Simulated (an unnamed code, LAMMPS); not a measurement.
# Settings and their price: glassy 63ZnO-37GeO2 (mol %) (102 atoms)

Density of this cell: 4.60 g/cm³. The cell holds 102 atoms: 27 Zn, 16 Ge and 59 O. Cell: a = 11.178 Å, b = 11.178 Å, c = 11.178 Å, α = 90.0°, β = 90.0°, γ = 90.0°. 102 atoms (27 Zn, 16 Ge, 59 O) placed at random at 4.43 g/cm³, melted at 4000 K for 10 ps at fixed volume with the Morse and Coulomb pair potential with partial charges (Pedone, Malavasi, Menziani, Cormack and Segre, J. Phys. Chem. B 110, 11780 (2006)). Quenched from 4000 K to 300 K at 50 K/ps and fixed volume, held 10 ps at zero pressure, then minimised at fixed cell.

Geometry: as built.

Reference run: Kohn-Sham DFT, PBE, PAW (set soft_2), plane waves (unnamed code), cutoff 420 eV, Γ point, fixed occupations.

```
r.m.s. force component                           : 0.8335 eV/Å
pressure                                         : 6.397 GPa
gap (highest filled to lowest empty level) : 0.6579 eV
SCF cycles                                       : 10
time                                             : 35 s on 4 threads of Intel Xeon Platinum 8488C (Sapphire Rapids), shared host
```

**Question.** The same geometry is run again with each of these changes. How far do the results move, and how long does each run take?
- functional LDA
- functional RPBE
- accuracy high
- functional PBEsol
- scf.mixing.algorithm = "broyden", scf.mixing.beta = 0.2 and scf.n_extra_bands = 8

Each row is set against the plane-wave reference (Kohn-Sham DFT, PBE, PAW (set soft_2), plane waves; r.m.s. force component 0.833 eV/Å). Energies are set beside the reference only for runs with its functional, potentials and electron count. Times are for 4 threads of Intel Xeon Platinum 8488C (Sapphire Rapids), shared host. The reference's time includes grids, which some other runs skip.

```csv
run,"Δ force, r.m.s. (meV/Å)",share of r.m.s. force (%),Δ energy (meV/atom),Δ pressure (GPa),Δ gap (eV),cycles,time,host memory (GiB)
reference,-,-,-,-,-,10,35 s,2.3
functional LDA,165,19.8,-,-9.63,-0.102,11,33 s,2.2
functional RPBE,49.3,5.92,-,3.73,0.098,11,34 s,2.3
accuracy high,0.012,0.0015,0,0,0,14,43 s,2.5
functional PBEsol,76.1,9.13,-,-4.85,-0.0561,11,33 s,2.3
"scf.mixing.algorithm = "broyden", scf.mixing.beta = 0.2 and scf.n_extra_bands = 8",0.013,0.0015,0,0,0,14,34 s,2.2
```

Among the changes of functional, dispersion, potentials or spin set against this reference, functional LDA moves the forces most, by 165 meV/Å r.m.s. (20 %). Among numerical settings the force difference runs from 0.012 meV/Å (accuracy high) to 0.013 meV/Å (scf.mixing.algorithm = "broyden", scf.mixing.beta = 0.2 and scf.n_extra_bands = 8). 

[Logs are printed without paths, hosts, clocks, repeated set-up lines and the standing remarks that a program may print on its own settings, such as how far it seeks lower states.]

[Hosts, paths, dates, database ids (printed as entryN), source tags and the programs' standing remarks are cut or masked in the printed files.]
